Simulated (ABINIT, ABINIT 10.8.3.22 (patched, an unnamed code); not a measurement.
# Converging GW for KI (Fm-3m) in ABINIT

Aim: raise bands and screening cutoff together for KI (Fm-3m) and follow gap and time.

Main program and level: ABINIT 10.8.3.22 (patched build); PBE and many-body steps on it, plane waves.

Most raw output is cut from this account.

**1. Starting point**

Symmetry: Fm-3m, No. 225, cubic system. Conventional cell: a = 7.066 Å, b = 7.066 Å, c = 7.066 Å, α = 90.00°, β = 90.00°, γ = 90.00°. Nearest to K lie 6 I at 3.53 Å. Nearest to I lie 6 K at 3.53 Å. Farther neighbours and most contacts between anions are not listed.

Structure file:

```cif
data_structure
_symmetry_space_group_name_H-M 'Fm-3m'
_symmetry_Int_Tables_number 225
_cell_length_a 7.0655
_cell_length_b 7.0655
_cell_length_c 7.0655
_cell_angle_alpha 90.000
_cell_angle_beta 90.000
_cell_angle_gamma 90.000
_cell_volume 352.73
loop_
_atom_site_label
_atom_site_type_symbol
_atom_site_symmetry_multiplicity
_atom_site_Wyckoff_symbol
_atom_site_fract_x
_atom_site_fract_y
_atom_site_fract_z
_atom_site_occupancy
K1 K 4 a 0.00000 0.00000 0.00000 1
I1 I 4 b 0.50000 0.00000 0.00000 1
```

The cell and positions come from the Crystallography Open Database and are kept as given unless a step says otherwise. Spin-orbit coupling is left out unless a step names it.

**2. Empty states on the mesh, 2×2×2 mesh, 165 bands**

This step: ABINIT 10.8.3.22 (patched build); DFT, PBE, plane waves, norm-conserving pseudopotentials.

The sums over transitions need many empty states on a uniform mesh; this step solves for them.

run.abi reads:

```
acell 3*1.0 Angstrom
rprim 
  0.000000000000 3.532775000000 3.532775000000
  3.532775000000 0.000000000000 3.532775000000
  3.532775000000 3.532775000000 -0.000000000000
ntypat 2
znucl 19 53
natom 2
typat 1 2
xred 
  0.000000000000 0.000000000000 0.000000000000
  0.500000000000 0.500000000000 0.500000000000
pp_dirpath "pseudos"
pseudos "K.upf, I.upf"
ecut 33
ngkpt 2 2 2
nshiftk 1
shiftk 0 0 0
kptopt 1
chksymbreak 0
iscf -2
irdden 1
istwfk *1
nband 165
nbdbuf 14
tolwfr 1e-09
nstep 60
prtvol 0
indata_prefix "in"
outdata_prefix "out"
tmpdata_prefix "tmp"
```

Command:

```console
> abinit run.abi > log
```

Wall time 81 s (1 MPI rank of Arm Neoverse V1, shared host); peak memory 0.13 GiB.

Numbers from this step:

```
gap                                                           : 3.962 eV
k of the valence top                                          : 0, 0, 0
k of the conduction bottom                                    : 0, 0, 0
least direct gap                                              : 3.962 eV
k points computed                                             : 3
lowest point of the top converged band, above the valence top : 74.9856 eV
```

On this mesh the gap is 3.962 eV.

The density comes from a self-consistent run that is not shown.

**3. Screening, 2×2×2 mesh, 25 bands, screening to 62.6 eV**

The RPA dielectric matrix is built and inverted for each q.

This step: RPA screening on PBE, plane waves, norm-conserving pseudopotentials.

Edit run.abi of step 2 so:

```diff
@@ -20,10 +20,11 @@
 chksymbreak 0
-iscf -2
-irdden 1
 istwfk *1
-nband 165
-nbdbuf 14
-tolwfr 1e-09
-nstep 60
-prtvol 0
+occopt 1
+irdwfk 1
+optdriver 3
+nband 25
+ecuteps 2.3
+inclvkb 2
+awtr 1
+symchi 1
 indata_prefix "in"
```

Command:

```console
> abinit run.abi > log
```

It took 3.5 s on 1 MPI rank; peak memory 0.15 GiB.

Numbers from this step:

```yaml
eps_infinity_with_local_fields_on_this_mesh_along_the_program_s_q_direction: 3.188
the_same_without_local_fields: 3.876
plasma_frequency: 15.82 eV
plane_waves_in_the_screening_matrix: 113
```

Local fields lower ε∞ by 18 %. On a Γ-centred mesh this coarse the value itself is usually too large, while a short band sum pulls it down.

**4. 25 bands, 62.6 eV**

The self-energy is evaluated for the states that the input lists, and the levels follow from it, in one-shot runs by the linearised quasiparticle equation.

This step: G0W0 on PBE, plane waves, norm-conserving pseudopotentials.

Edit run.abi of step 3 so:

```diff
@@ -23,8 +23,15 @@
 irdwfk 1
-optdriver 3
+optdriver 4
 nband 25
+gwcalctyp 0
+ecutsigx 33
+symsigma 1
+nkptgw 1
+kptgw 
+  0.0000000000 0.0000000000 0.0000000000
+bdgw 
+  6 12
 ecuteps 2.3
-inclvkb 2
-awtr 1
-symchi 1
+irdscr 1
+ppmodel 1
 indata_prefix "in"
```

Command:

```console
> abinit run.abi > log
```

It took 3.2 s on 1 MPI rank; peak memory 0.19 GiB.

This step gave:

```
G0W0 gap on the points computed              : 5.548 eV
starting gap on the mesh                     : 3.962 eV
k of the valence top                         : 0, 0, 0
k of the conduction bottom                   : 0, 0, 0
Z at the valence top                         : 0.827
Z at the conduction bottom                   : 0.859
least direct G0W0 gap on the computed points : 5.548 eV
```

The gap on the mesh goes from 3.96 eV to 5.55 eV, a correction of +1.59 eV.

**5. Screening, 2×2×2 mesh, 66 bands, screening to 114.3 eV**

This step: RPA screening on PBE, plane waves, norm-conserving pseudopotentials.

Edit run.abi of step 4 so:

```diff
@@ -23,15 +23,8 @@
 irdwfk 1
-optdriver 4
-nband 25
-gwcalctyp 0
-ecutsigx 33
-symsigma 1
-nkptgw 1
-kptgw 
-  0.0000000000 0.0000000000 0.0000000000
-bdgw 
-  6 12
-ecuteps 2.3
-irdscr 1
-ppmodel 1
+optdriver 3
+nband 66
+ecuteps 4.2
+inclvkb 2
+awtr 1
+symchi 1
 indata_prefix "in"
```

Command:

```console
> abinit run.abi > log
```

It took 8.1 s on 1 MPI rank; peak memory 0.25 GiB.

Numbers from this step:

| Property | Result |
| --- | --- |
| ε∞ with local fields, on this mesh, along the program's q direction | 3.200 |
| the same without local fields | 3.906 |
| plasma frequency | 15.82 eV |
| plane waves in the screening matrix | 259 |

**6. 66 bands, 114.3 eV**

This step: G0W0 on PBE, plane waves, norm-conserving pseudopotentials.

Edit run.abi of step 5 so:

```diff
@@ -23,8 +23,15 @@
 irdwfk 1
-optdriver 3
+optdriver 4
 nband 66
+gwcalctyp 0
+ecutsigx 33
+symsigma 1
+nkptgw 1
+kptgw 
+  0.0000000000 0.0000000000 0.0000000000
+bdgw 
+  6 12
 ecuteps 4.2
-inclvkb 2
-awtr 1
-symchi 1
+irdscr 1
+ppmodel 1
 indata_prefix "in"
```

Command:

```console
> abinit run.abi > log
```

The job ended after 7.7 s (1 MPI rank; peak memory 0.27 GiB).

This step gave:

```yaml
g0w0_gap_on_the_points_computed: 5.656 eV
starting_gap_on_the_mesh: 3.962 eV
k_of_the_valence_top: 0, 0, 0
k_of_the_conduction_bottom: 0, 0, 0
z_at_the_valence_top: 0.816
z_at_the_conduction_bottom: 0.85
least_direct_g0w0_gap_on_the_computed_points: 5.656 eV
```

Against G0W0 in ABINIT (2×2×2 mesh, 25 bands, screening to 62.6 eV, Godby-Needs plasmon pole), the gap moves by +0.108 eV.

**7. Screening, 2×2×2 mesh, 151 bands, screening to 176.9 eV**

This step: RPA screening on PBE, plane waves, norm-conserving pseudopotentials.

Edit run.abi of step 6 so:

```diff
@@ -23,15 +23,8 @@
 irdwfk 1
-optdriver 4
-nband 66
-gwcalctyp 0
-ecutsigx 33
-symsigma 1
-nkptgw 1
-kptgw 
-  0.0000000000 0.0000000000 0.0000000000
-bdgw 
-  6 12
-ecuteps 4.2
-irdscr 1
-ppmodel 1
+optdriver 3
+nband 151
+ecuteps 6.5
+inclvkb 2
+awtr 1
+symchi 1
 indata_prefix "in"
```

Command:

```console
> abinit run.abi > log
```

The job ended after 21 s (1 MPI rank; peak memory 0.45 GiB).

Numbers from this step:

- ε∞ with local fields, on this mesh, along the program's q direction: 3.204
- the same without local fields: 3.908
- plasma frequency: 15.82 eV
- plane waves in the screening matrix: 459

**8. 151 bands, 176.9 eV**

This step: G0W0 on PBE, plane waves, norm-conserving pseudopotentials.

Edit run.abi of step 7 so:

```diff
@@ -23,8 +23,15 @@
 irdwfk 1
-optdriver 3
+optdriver 4
 nband 151
+gwcalctyp 0
+ecutsigx 33
+symsigma 1
+nkptgw 1
+kptgw 
+  0.0000000000 0.0000000000 0.0000000000
+bdgw 
+  6 12
 ecuteps 6.5
-inclvkb 2
-awtr 1
-symchi 1
+irdscr 1
+ppmodel 1
 indata_prefix "in"
```

Command:

```console
> abinit run.abi > log
```

Elapsed: 34 s, on 1 MPI rank; peak memory 0.49 GiB.

Numbers from this step:

- G0W0 gap on the points computed: 5.809 eV
- starting gap on the mesh: 3.962 eV
- k of the valence top: 0, 0, 0
- k of the conduction bottom: 0, 0, 0
- least direct G0W0 gap on the computed points: 5.809 eV

Against G0W0 in ABINIT (2×2×2 mesh, 66 bands, screening to 114.3 eV, Godby-Needs plasmon pole), the gap moves by +0.153 eV.

**9. Side by side**

Times are wall times on 1 MPI rank of Arm Neoverse V1, shared host, good to a factor of about two. A run's time includes the screening step that it read.

```
                run   mesh  bands  screening cutoff (eV)  DFT gap (eV)  gap on the mesh (eV)  direct (eV)  ε∞ used   time
  25 bands, 62.6 eV  2×2×2     25                   62.6         3.962                 5.548        5.548     3.19  6.8 s
 66 bands, 114.3 eV  2×2×2     66                  114.3         3.962                 5.656        5.656     3.20   16 s
151 bands, 176.9 eV  2×2×2    151                  176.9         3.962                 5.809        5.809     3.20   56 s
```

**10. What came out**

| Property | Result |
| --- | --- |
| 25 bands, 62.6 eV | 5.548 eV |
| 66 bands, 114.3 eV | 5.656 eV |
| 151 bands, 176.9 eV | 5.809 eV |
| known limits | not at the basis limit; no spin-orbit coupling; coarse k mesh |

**Reading.** From the first rung to the last the gap moves by +0.26 eV for 8.2 times the time. The steps are not yet shrinking, so no limit is drawn. In the G0W0 runs levels were corrected at 1 k point alone, so a gap called «on the mesh» is the least over those, and an edge elsewhere would be missed. The 2×2×2 mesh is coarse for this cell, which bears on the long-range parts of exchange and screening. The many-body steps are scalar-relativistic: spin-orbit coupling is not in them.

[Paths, hosts, dates, memory and timing lines, banners, echoed tables and standing remarks are left out of the program output.]

[Logs are printed without paths, hosts, clocks, repeated set-up lines and the standing remarks that a program may print on its own settings, such as how far it seeks lower states.]

[Runs of the session that timed out or met a known fault of the program may be left out.]

[Hosts, paths, dates, database ids (printed as entryN), source tags and the programs' standing remarks are cut or masked in the printed files.]

[G0W0 gaps are taken among the corrected bands and points alone; a level outside them can change the order at an edge.]

[Where the unnamed code stands beside ABINIT at settings called matched, ABINIT's density can come from a denser mesh and the files from another edition; pairs whose starting gaps differed by over 0.03 eV were left out, so agreement reads better than it is.]
